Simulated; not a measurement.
**Cost against accuracy in the optics of TiS (model structure)**

How far do the settings move the optical read-outs of TiS (model structure)? The structure is a model built here, which may or may not match a known phase.

Calculated with an electronic-structure code; DFT, PBE, plane-wave PAW, default files, scalar-relativistic, independent-particle optical response without local fields.

### 1. The starting structure

The cell holds 4 atoms: 2 Ti and 2 S. Its edges and angles: a = 4.670 Å, b = 4.296 Å, c = 30.104 Å, α = 90.0°, β = 90.0°, γ = 90.0°. All Sn replaced by Ti in a single layer of SnS. Vacuum lies along c. The height across the vacuum is the one that the program set for its solve, not the one typed.

### 2. Relaxation

The structure was built or cut out here, so it is relaxed before any spectrum is computed.

This step: DFT, PBE, plane-wave PAW, default files, scalar-relativistic, relaxation.

The input, input.yaml:

```yaml
crystal:
  lattice:
    - [4.66970738, 0.0, 0.0]
    - [0.0, 4.2958291, 0.0]
    - [0.0, 0.0, 18.92544]
  atoms:
    - { symbol: Ti, position: [0.0, 0.0, 0.58327526] }
    - { symbol: Ti, position: [0.5, 0.5, 0.41672474] }
    - { symbol: S, position: [0.0991, 0.0, 0.43572629] }
    - { symbol: S, position: [0.5991, 0.5, 0.56427371] }
  periodic: [true, true, false]
kpoints:
  mp_grid: { grid: [6, 6, 1] }
scf:
  occupations: { method: fermi_dirac, width: 0.05 }
hamiltonian:
  xc: pbe
  pseudopotentials: { kind: paw }
output:
  forces: true
  stress: true
relax:
  f_tol: 0.02
  max_steps: 50
  cell: {}
```

Started as:

```bash
> dft run input.yaml --threads 4 --pin off --max-ram 8192MiB --backend cpu --events-out ev --progress --plain --runs-dir out
```

Numbers of over 12 decimals in the logs are rounded to 6 here.

The program printed:

```text
[...]
F+E_penalty+E_count = -6808.70395053 eV   max|allowed force component| = 1.510e-3 eV/Å   (the final SCF, on the basis selected at the relaxed cell)
  cell:  # Å, volume = 328.1670 Å³
    - [3.301736, 0.0, 0.0]
    - [0.0, 3.301620, 0.0]
    - [0.0, 0.0, 30.104084]
  atoms:
    - { symbol: Ti, position: [0.049549, 0, 0.342417] }
    - { symbol: Ti, position: [0.549549, 0.500000, 0.286250] }
    - { symbol: S, position: [0.049551, 0, 0.258596] }
    - { symbol: S, position: [0.549551, 0.500000, 0.370071] }
[key lines of the parts left out:]
SCF converged after 8 iterations
Free energy (F): -6808.703951 eV
Fermi energy:    -3.937567 eV
P = ½ c Tr σ = 0.0066 N/m
```

Elapsed: 85 s, on 4 threads of Arm Neoverse V2, shared host; peak memory 0.9 GiB.

With the open boundary the program solves in a cell lengthened to 30.1 Å along the normal; volumes below are of that cell.

Step by step:

| step | energy less that of the first step (eV) | largest force component (eV/Å) | volume (Å³) |
| --- | --- | --- | --- |
| 1 | 0.0000 | 2.5761 | 603.90 |
| 2 | -1.5171 | 2.3752 | 586.08 |
| 3 | -2.8847 | 1.7469 | 568.91 |
| 4 | -3.9633 | 1.0779 | 547.12 |
| 5 | -4.6862 | 0.7560 | 527.14 |
| 6 | -5.1426 | 0.3417 | 506.96 |
| 7 | -5.4554 | 0.1575 | 475.31 |
| 8 | -5.5734 | 0.2942 | 442.23 |
| 9 | -5.6785 | 0.3742 | 421.79 |
| 10 | -6.2065 | 1.2635 | 392.35 |
| 11 | -7.1767 | 1.1518 | 367.19 |
| 12 | -7.9265 | 0.8387 | 334.10 |
| 13 | -8.1384 | 0.0908 | 335.11 |
| 14 | -8.1547 | 0.1233 | 330.49 |
| 15 | -8.1611 | 0.0661 | 328.99 |
| 16 | -8.1604 | 0.1341 | 327.41 |
| 17 | -8.1621 | 0.0432 | 328.66 |
| 18 | -8.1623 | 0.0016 | 328.17 |
| 19* | -8.1589 | 0.0015 | 328.17 |

Relaxation steps marked * repeat the geometry before them on a plane-wave basis chosen anew for their cell, so energy and pressure can jump there. Relaxation step 16 was tried and not accepted.

The run keeps the 4 symmetry operations that it works with, so distortions that break them were not tested.

| cell as run | before | after | change |
| --- | --- | --- | --- |
| a (Å) | 4.670 | 3.302 | -29.3 % |
| b (Å) | 4.296 | 3.302 | -23.1 % |

The atoms that moved most (Å, along periodic axes as changes of fractional coordinates times the final cell, across vacuum about the mean position):

| atom | dx | dy | dz | length |
| --- | --- | --- | --- | --- |
| Ti1 | 0.164 | 0.000 | -0.731 | 0.749 |
| Ti2 | 0.164 | 0.000 | 0.731 | 0.749 |
| S4 | -0.164 | 0.000 | 0.462 | 0.490 |
| S3 | -0.164 | 0.000 | -0.462 | 0.490 |

The relaxation ends with a largest force component of 0.0015 eV/Å.

### 3. Spectrum

The spectrum is a sum over vertical transitions between filled and empty bands at the fixed density, so many empty bands are needed.

This step: DFT, PBE, plane-wave PAW, default files, scalar-relativistic, independent-particle optical response without local fields.

The input, input.yaml:

```yaml
crystal:
  lattice:
    - [3.3017362662, 0.0, 0.0]
    - [0.0, 3.3016203402, 0.0]
    - [0.0, 0.0, 18.36]
  atoms:
    - { symbol: Ti, position: [0.0495492665, 0.0, 0.546047642] }
    - { symbol: Ti, position: [0.5495492665, 0.5, 0.453952358] }
    - { symbol: S, position: [0.0495507335, 0.0, 0.4086092714] }
    - { symbol: S, position: [0.5495507335, 0.5, 0.5913907286] }
kpoints:
  mp_grid: { grid: [11, 11, 1] }
scf:
  occupations: { method: fermi_dirac, width: 0.1 }
hamiltonian:
  xc: pbe
  pseudopotentials: { kind: paw }
output:
  optics:
    e_range: [0, 20]
    de: 0.05
    sigma: 0.1
    drude_damping: 0.1
    nscf_kmesh: { grid: [20, 20, 1] }
    bands: { spectra_wanted_up_to: 20 }
```

The program printed:

```text
[...]
Crystal: 4 atoms, lattice volume = 200.144 Å³
Basis set: ecut = 420 eV, 3949 PW (Γ)
Bands: 22, of which v1, the nominal top of the filled ones, is band 18 counted from 1 (17 counted from 0)
[...]
k-points: 36 of 121
[...]
SCF 1 converged in 10 iterations: F = -6808.762781 eV  dr2 = 6.80e-13
[...]
SCF converged after 10 iterations
Free energy (F): -6808.762781 eV
[...]
Fermi energy:    1.388084 eV
[...]
(head of the table of spectra)
# intraband_term = drude
# n_periodic_directions = 2
# eps1_interband_at_0(xx yy zz xy xz yz) = 21.628090 21.603464 5.281784 0.000000 0.000000 0.000000
# eps1_interband_at_0_completed(xx yy zz) = 21.638089 21.613464 5.291950
# k_sum = mesh_cells
# eps2_relative_error = 0.0024
# drude_weight_relative_error = 0.0025
# eps1_interband_at_0_relative_error = 0.0248
# f_sum_interband_n_eff(xx yy zz) = 23.739529 23.739501 25.073591
# f_sum_interband_n_eff_momentum_only(xx yy zz) = 23.058602 23.058612 24.313367
# fermi_ev = 1.384008
# fermi_mp_grid = 20 20 1
# fermi_mp_shift = 0 0 0
# occupation_method = fermi_dirac
# smearing_width_ev = 1e-1
# drude_damping_ev = 1e-1
# drude_plasma_energy_squared_ev2(xx yy zz xy xz yz) = 9.529019 9.528921 0.000000 0.000000 0.000000 0.000000
# drude_plasma_energy_ev(xx yy zz) = 3.086911 3.086895 0.000000
# f_sum_intraband_n_eff(xx yy zz) = 1.383171 1.383156 0.000000
# f_sum_n_eff(xx yy zz) = 25.122700 25.122657 25.073591 of n_electrons = 36.000000
```

Elapsed: 82 s, on 4 threads; peak memory 2.6 GiB.

Numbers from this step:

| Property | Result |
| --- | --- |
| strongest absorbance peak | 5.519 eV |
| peak absorbance | 18.30 % |
| bands summed | 105 |
| spectra valid up to | 28.42 eV |
| program's estimate of the k-sum error in Im epsilon | 0.24 % |
| electrons in the f-sum | 25.12 |

The absorbance of the free sheet, E ∥ x or y has structure finer than the step of the table below, so its rows give means over 0.5 eV, whole bins alone (the curve runs from 0.3 to 20 eV). Peaks (eV: height): 1.45: 13.6, 5.50: 18.2, 6.95: 14.2, 8.45: 12.4, 10.80: 14.3, 13.75: 8.70, 15.40: 6.85.

The absorbance of the free sheet, E ∥ x or y by photon energy; means over each step:

| photon energy (eV) | absorbance of the free sheet, E ∥ x or y (%) |
| --- | --- |
| 1.0 | 4.19 |
| 1.5 | 11.0 |
| 2.0 | 6.20 |
| 2.5 | 3.33 |
| 3.0 | 5.06 |
| 3.5 | 7.40 |
| 4.0 | 7.01 |
| 4.5 | 9.79 |
| 5.0 | 11.9 |
| 5.5 | 16.0 |
| 6.0 | 13.5 |
| 6.5 | 10.9 |
| 7.0 | 12.1 |
| 7.5 | 7.91 |
| 8.0 | 8.89 |
| 8.5 | 10.7 |
| 9.0 | 8.86 |
| 9.5 | 8.86 |
| 10.0 | 12.0 |
| 10.5 | 13.6 |
| 11.0 | 12.7 |
| 11.5 | 10.9 |
| 12.0 | 9.76 |
| 12.5 | 9.12 |
| 13.0 | 7.26 |
| 13.5 | 7.13 |
| 14.0 | 6.95 |
| 14.5 | 5.73 |
| 15.0 | 4.76 |
| 15.5 | 5.19 |
| 16.0 | 3.15 |
| 16.5 | 3.51 |
| 17.0 | 3.21 |
| 17.5 | 2.44 |
| 18.0 | 1.66 |
| 18.5 | 1.32 |
| 19.0 | 1.43 |
| 19.5 | 1.41 |

### 4. Line width, 0.3 eV

Only the lines' width or shape changes, not the transitions.

input.yaml: that of step 3 with these lines changed.

```diff
@@ -21,3 +21,3 @@
     de: 0.05
-    sigma: 0.1
+    sigma: 0.3
     drude_damping: 0.1
```

The program printed:

```text
[...]
Crystal: 4 atoms, lattice volume = 200.144 Å³
Basis set: ecut = 420 eV, 3949 PW (Γ)
Bands: 22, of which v1, the nominal top of the filled ones, is band 18 counted from 1 (17 counted from 0)
[...]
k-points: 36 of 121
[...]
SCF 1 converged in 10 iterations: F = -6808.762781 eV  dr2 = 6.80e-13
[...]
SCF converged after 10 iterations
Free energy (F): -6808.762781 eV
[...]
Fermi energy:    1.388084 eV
[...]
(head of the table of spectra)
# intraband_term = drude
# n_periodic_directions = 2
[...]
# eps1_interband_at_0_completed(xx yy zz) = 15.656838 15.644723 5.344668
# k_sum = mesh_cells
# eps2_relative_error = 0.0006
# drude_weight_relative_error = 0.0026
# eps1_interband_at_0_relative_error = 0.0200
# f_sum_interband_n_eff(xx yy zz) = 23.814109 23.814111 25.157169
# f_sum_interband_n_eff_momentum_only(xx yy zz) = 23.106363 23.106368 24.368986
# fermi_ev = 1.384023
# fermi_mp_grid = 20 20 1
# fermi_mp_shift = 0 0 0
# occupation_method = fermi_dirac
# smearing_width_ev = 1e-1
# drude_damping_ev = 1e-1
[...]
# drude_plasma_energy_ev(xx yy zz) = 3.086931 3.086925 0.000000
# f_sum_intraband_n_eff(xx yy zz) = 1.383189 1.383183 0.000000
# f_sum_n_eff(xx yy zz) = 25.197298 25.197294 25.157169 of n_electrons = 36.000000
```

Wall time 81 s (4 threads); peak memory 2.6 GiB.

This step gave:

* strongest absorbance peak: 5.576 eV
* peak absorbance: 15.91 %
* bands summed: 109
* spectra valid up to: 28.81 eV
* program's estimate of the k-sum error in Im epsilon: 0.06 %
* electrons in the f-sum: 25.20

The absorbance of the free sheet has structure finer than the step of the table below, so its rows give means over 0.5 eV, whole bins alone (the curve runs from 0.3 to 20 eV). Peaks (eV: height): base run 1.45: 13.6, 5.50: 18.2, 6.95: 14.2, 8.45: 12.4, 10.80: 14.3, 13.75: 8.70, 15.40: 6.85; line width, 0.3 eV 1.55: 10.6, 5.60: 15.9, 8.40: 10.7, 10.65: 13.7.

The runs together. Absorbance of the free sheet against photon energy; means over each step:

| photon energy (eV) | base run (%) | line width, 0.3 eV (%) |
| --- | --- | --- |
| 1.0 | 4.19 | 4.81 |
| 1.5 | 11.0 | 9.82 |
| 2.0 | 6.20 | 6.73 |
| 2.5 | 3.33 | 3.71 |
| 3.0 | 5.06 | 5.05 |
| 3.5 | 7.40 | 7.08 |
| 4.0 | 7.01 | 7.40 |
| 4.5 | 9.79 | 9.72 |
| 5.0 | 11.9 | 12.2 |
| 5.5 | 16.0 | 15.3 |
| 6.0 | 13.5 | 13.5 |
| 6.5 | 10.9 | 11.5 |
| 7.0 | 12.1 | 11.6 |
| 7.5 | 7.91 | 8.39 |
| 8.0 | 8.89 | 9.13 |
| 8.5 | 10.7 | 10.3 |
| 9.0 | 8.86 | 8.98 |
| 9.5 | 8.86 | 9.09 |
| 10.0 | 12.0 | 11.8 |
| 10.5 | 13.6 | 13.6 |
| 11.0 | 12.7 | 12.7 |
| 11.5 | 10.9 | 10.9 |
| 12.0 | 9.76 | 9.84 |
| 12.5 | 9.12 | 9.09 |
| 13.0 | 7.26 | 7.35 |
| 13.5 | 7.13 | 7.12 |
| 14.0 | 6.95 | 6.95 |
| 14.5 | 5.73 | 5.69 |
| 15.0 | 4.76 | 5.04 |
| 15.5 | 5.19 | 4.87 |
| 16.0 | 3.15 | 3.35 |
| 16.5 | 3.51 | 3.40 |
| 17.0 | 3.21 | 3.20 |
| 17.5 | 2.44 | 2.49 |
| 18.0 | 1.66 | 1.68 |
| 18.5 | 1.32 | 1.36 |
| 19.0 | 1.43 | 1.42 |
| 19.5 | 1.41 | 1.38 |

The strongest peak goes from 5.52 to 5.58 eV, at about the same cost.

### 5. Another setting tried

In this try the input is made faulty on purpose, to show what that does.

input.yaml: that of step 4 with these lines changed.

```diff
@@ -14,2 +14,3 @@
   occupations: { method: fermi_dirac, width: 0.1 }
+  max_iter: 60
 hamiltonian:
@@ -21,5 +22,6 @@
     de: 0.05
-    sigma: 0.3
+    sigma: 0.02
     drude_damping: 0.1
-    nscf_kmesh: { grid: [20, 20, 1] }
+    nscf_kmesh: { grid: [7, 7, 1] }
     bands: { spectra_wanted_up_to: 20 }
+    kdotp_interpolation: "off"
```

The program printed:

```text
Warning: the atoms were moved onto the symmetric positions of the space group found under crystal.symmetry.tolerance 1.0e-5 (fractional; no operation is sought that the atoms, as they stand in a round, miss by more than twice it, and no atom is moved by as much as it), and the run uses the moved positions. Before a round's move an operation carried an atom to 4.84e-6 Å from where it should land, the largest such dist [...]
Warning: 8 symmetry operations that the atoms keep within the bar at which the run's group was sought (crystal.symmetry.tolerance 1.0e-5, or twice it) were not taken beside the 8 unitary ones that the detection took (of a slab, those that keep its plane). If the more symmetric cell is meant, write the vectors of crystal.lattice to more decimals, or, with the positions in fractional coordinates, give it by lengths and [...]
[...]
Crystal: 4 atoms, lattice volume = 200.144 Å³
Basis set: ecut = 420 eV, 3949 PW (Γ)
Bands: 22, of which v1, the nominal top of the filled ones, is band 18 counted from 1 (17 counted from 0)
Symmetry: 8 space group operations
[...]
k-points: 36 of 121
[...]
SCF iter   1: F=—  HF=-6808.761752 eV  |F-HF|=—  |Δ(HF+E_count)|=         —  Δρ=3.84e-3  dr2=2.74e-2  ethr=1.77e-3  ⟨swp⟩=6.8  Hψ=4147  notcnv=0
[...]
SCF iter  10: F=-6808.762781 eV  HF=-6808.762781 eV  |F-HF|=9.09e-12  |Δ(HF+E_count)|=  4.18e-11  Δρ=2.13e-8  dr2=6.80e-13  ethr=1.00e-12  ⟨swp⟩=3.6  Hψ=2119  notcnv=0
SCF 1 converged in 10 iterations: F = -6808.762781 eV  dr2 = 6.80e-13
[...]
NSCF: frozen V_eff on 16 k-points
WARN: output.optics: on 10 of the rows wanted, those up to 20.000 eV, the energy-loss function is not bounded in the bands left out, and is left empty along some axis. In full: what the bands over the 104 summed would add to eps1, eps2 and the energy-loss function is held between a lower and an upper bound (14 Lanczos steps). eps1, eps2 and their loss function (loss_summed_bands) are given on every row as the summed  [...]
SCF converged after 10 iterations
Free energy (F): -6808.762781 eV
[...]
Internal energy: -6808.661188 eV  (E = F + TS)
E sigma→0 (E₀):  -6808.711985 eV
Entropy (-TS):   -0.101593 eV (-25.398 meV/atom)
Fermi energy:    1.388084 eV
[...]
--- Band table (eV; the first three rows and the last of 36) ---
  k-point 0: bands = [... 14 lower, -1.3276, -1.2314, -1.2310, 0.7013, 1.3567, 1.4601, 1.4603, 2.6149]
  k-point 1: bands = [... 14 lower, -1.7793, -1.3199, -0.6965, 0.9950, 1.2518, 1.4017, 1.5481, 2.5500]
  k-point 2: bands = [... 14 lower, -2.0481, -1.5765, -0.2262, 1.0859, 1.3306, 1.5529, 2.0249, 2.3685]
  k-point 35: bands = [... 14 lower, -2.7216, -2.6383, -0.4121, -0.3972, 2.6422, 2.6576, 3.2969, 3.3000]
```

The job ended after 13 s (4 threads; peak memory 0.65 GiB; 49 s of CPU time).

The run finished. A setting was moved off its sound value on purpose, so it serves as a test and not as the result.

The fault put into the input: a coarse mesh summed at its points with narrow lines (output.optics.kdotp_interpolation = "off", output.optics.nscf_kmesh.grid = [7, 7, 1] and output.optics.sigma = 0.02).

The base run's input doesn't have this fault.

The absorbance of the free sheet has structure finer than the step of the table below, so its rows give means over 0.5 eV, whole bins alone (the curve runs from 0.3 to 20 eV). Peaks (eV: height): sound run 1.45: 13.6, 5.50: 18.2, 6.95: 14.2, 8.45: 12.4, 10.80: 14.3, 13.75: 8.70, 15.40: 6.85; this run 1.40: 31.0, 5.40: 36.5, 5.55: 28.1, 6.95: 35.6, 10.20: 30.3, 10.65: 30.8, 12.30: 29.6.

The runs together. Absorbance of the free sheet against photon energy; means over each step:

| photon energy (eV) | sound run (%) | this run (%) |
| --- | --- | --- |
| 1.0 | 4.19 | 1.74 |
| 1.5 | 11.0 | 10.4 |
| 2.0 | 6.20 | 7.72 |
| 2.5 | 3.33 | 2.37 |
| 3.0 | 5.06 | 5.00 |
| 3.5 | 7.40 | 6.47 |
| 4.0 | 7.01 | 3.42 |
| 4.5 | 9.79 | 11.6 |
| 5.0 | 11.9 | 10.9 |
| 5.5 | 16.0 | 14.7 |
| 6.0 | 13.5 | 13.6 |
| 6.5 | 10.9 | 9.60 |
| 7.0 | 12.1 | 11.2 |
| 7.5 | 7.91 | 6.19 |
| 8.0 | 8.89 | 9.30 |
| 8.5 | 10.7 | 9.59 |
| 9.0 | 8.86 | 5.92 |
| 9.5 | 8.86 | 8.08 |
| 10.0 | 12.0 | 14.9 |
| 10.5 | 13.6 | 10.6 |
| 11.0 | 12.7 | 10.5 |
| 11.5 | 10.9 | 12.6 |
| 12.0 | 9.76 | 8.07 |
| 12.5 | 9.12 | 10.6 |
| 13.0 | 7.26 | 6.87 |
| 13.5 | 7.13 | 6.39 |
| 14.0 | 6.95 | 6.40 |
| 14.5 | 5.73 | 4.27 |
| 15.0 | 4.76 | 4.89 |
| 15.5 | 5.19 | 5.48 |
| 16.0 | 3.15 | 2.89 |
| 16.5 | 3.51 | 2.78 |
| 17.0 | 3.21 | 3.95 |
| 17.5 | 2.44 | 2.28 |
| 18.0 | 1.66 | 1.77 |
| 18.5 | 1.32 | 0.840 |
| 19.0 | 1.43 | 1.22 |
| 19.5 | 1.41 | 1.67 |

### 6. Cutoff, 300 eV

The plane-wave cutoff bounds the basis of the wave functions.

input.yaml, the sections that differ from step 5:

```yaml
scf:
  occupations: { method: fermi_dirac, width: 0.1 }
basis:
  ecutwfc: 300
output:
  optics:
    e_range: [0, 20]
    de: 0.05
    sigma: 0.1
    drude_damping: 0.1
    nscf_kmesh: { grid: [20, 20, 1] }
    bands: { spectra_wanted_up_to: 20 }
# crystal, kpoints, hamiltonian: as in step 5
```

The program printed:

```text
[...]
Warning: basis.ecutwfc = 300 eV is below the records' recommended 420 eV, and the density's cutoff is lower with it unless basis.ecutrho_ratio is high enough to keep the records' density cutoff: compare with a run at a higher cutoff
[...]
Crystal: 4 atoms, lattice volume = 200.144 Å³
Basis set: ecut = 300 eV, 2407 PW (Γ)
Bands: 22, of which v1, the nominal top of the filled ones, is band 18 counted from 1 (17 counted from 0)
[...]
k-points: 36 of 121
[...]
SCF 1 converged in 10 iterations: F = -6808.486512 eV  dr2 = 3.67e-12
[...]
SCF converged after 10 iterations
Free energy (F): -6808.486512 eV
[...]
Fermi energy:    1.380385 eV
[...]
(head of the table of spectra)
# intraband_term = drude
# n_periodic_directions = 2
[...]
# eps1_interband_at_0_completed(xx yy zz) = 21.748520 21.727780 5.302429
# k_sum = mesh_cells
# eps2_relative_error = 0.0023
# drude_weight_relative_error = 0.0021
# eps1_interband_at_0_relative_error = 0.0243
# f_sum_interband_n_eff(xx yy zz) = 23.729762 23.729741 25.053995
# f_sum_interband_n_eff_momentum_only(xx yy zz) = 23.055478 23.055484 24.310836
# fermi_ev = 1.376285
# fermi_mp_grid = 20 20 1
# fermi_mp_shift = 0 0 0
# occupation_method = fermi_dirac
# smearing_width_ev = 1e-1
# drude_damping_ev = 1e-1
[...]
# drude_plasma_energy_ev(xx yy zz) = 3.082733 3.082746 0.000000
# f_sum_intraband_n_eff(xx yy zz) = 1.379429 1.379441 0.000000
# f_sum_n_eff(xx yy zz) = 25.109191 25.109182 25.053995 of n_electrons = 36.000000
```

Run time: 53 s. Hardware: 4 threads; peak memory 2.8 GiB; 3.4 min of CPU time.

This step gave:

```
strongest absorbance peak                           : 5.512 eV
peak absorbance                                     : 18.25 %
bands summed                                        : 105
spectra valid up to                                 : 28.44 eV
program's estimate of the k-sum error in Im epsilon : 0.23 %
electrons in the f-sum                              : 25.11
```

The absorbance of the free sheet has structure finer than the step of the table below, so its rows give means over 0.5 eV, whole bins alone (the curve runs from 0.3 to 20 eV). Peaks (eV: height): base run 1.45: 13.6, 5.50: 18.2, 6.95: 14.2, 8.45: 12.4, 10.80: 14.3, 13.75: 8.70, 15.40: 6.85; cutoff, 300 eV 1.45: 13.6, 5.50: 18.2, 6.90: 14.3, 8.45: 12.2, 8.95: 9.95, 10.80: 14.4, 13.75: 8.55.

The runs together. Absorbance of the free sheet against photon energy; means over each step:

| photon energy (eV) | base run (%) | cutoff, 300 eV (%) |
| --- | --- | --- |
| 1.0 | 4.19 | 4.25 |
| 1.5 | 11.0 | 10.9 |
| 2.0 | 6.20 | 6.14 |
| 2.5 | 3.33 | 3.32 |
| 3.0 | 5.06 | 5.10 |
| 3.5 | 7.40 | 7.41 |
| 4.0 | 7.01 | 7.00 |
| 4.5 | 9.79 | 9.87 |
| 5.0 | 11.9 | 11.9 |
| 5.5 | 16.0 | 16.0 |
| 6.0 | 13.5 | 13.3 |
| 6.5 | 10.9 | 10.9 |
| 7.0 | 12.1 | 11.9 |
| 7.5 | 7.91 | 7.88 |
| 8.0 | 8.89 | 8.86 |
| 8.5 | 10.7 | 10.5 |
| 9.0 | 8.86 | 8.84 |
| 9.5 | 8.86 | 8.88 |
| 10.0 | 12.0 | 11.9 |
| 10.5 | 13.6 | 13.6 |
| 11.0 | 12.7 | 12.8 |
| 11.5 | 10.9 | 10.9 |
| 12.0 | 9.76 | 9.74 |
| 12.5 | 9.12 | 9.18 |
| 13.0 | 7.26 | 7.30 |
| 13.5 | 7.13 | 7.04 |
| 14.0 | 6.95 | 7.00 |
| 14.5 | 5.73 | 5.74 |
| 15.0 | 4.76 | 4.80 |
| 15.5 | 5.19 | 5.22 |
| 16.0 | 3.15 | 3.12 |
| 16.5 | 3.51 | 3.53 |
| 17.0 | 3.21 | 3.16 |
| 17.5 | 2.44 | 2.59 |
| 18.0 | 1.66 | 1.67 |
| 18.5 | 1.32 | 1.35 |
| 19.0 | 1.43 | 1.44 |
| 19.5 | 1.41 | 1.43 |

The strongest peak hardly moves (5.519 to 5.512 eV), in 64 % of the base run's time.

(Part 1 of 2 ends here.)

[Logs are printed without paths, hosts, clocks, repeated set-up lines and the standing remarks that a program may print on its own settings, such as how far it seeks lower states.]

[Hosts, paths, dates, database ids (printed as entryN), source tags and the programs' standing remarks are cut or masked in the printed files.]
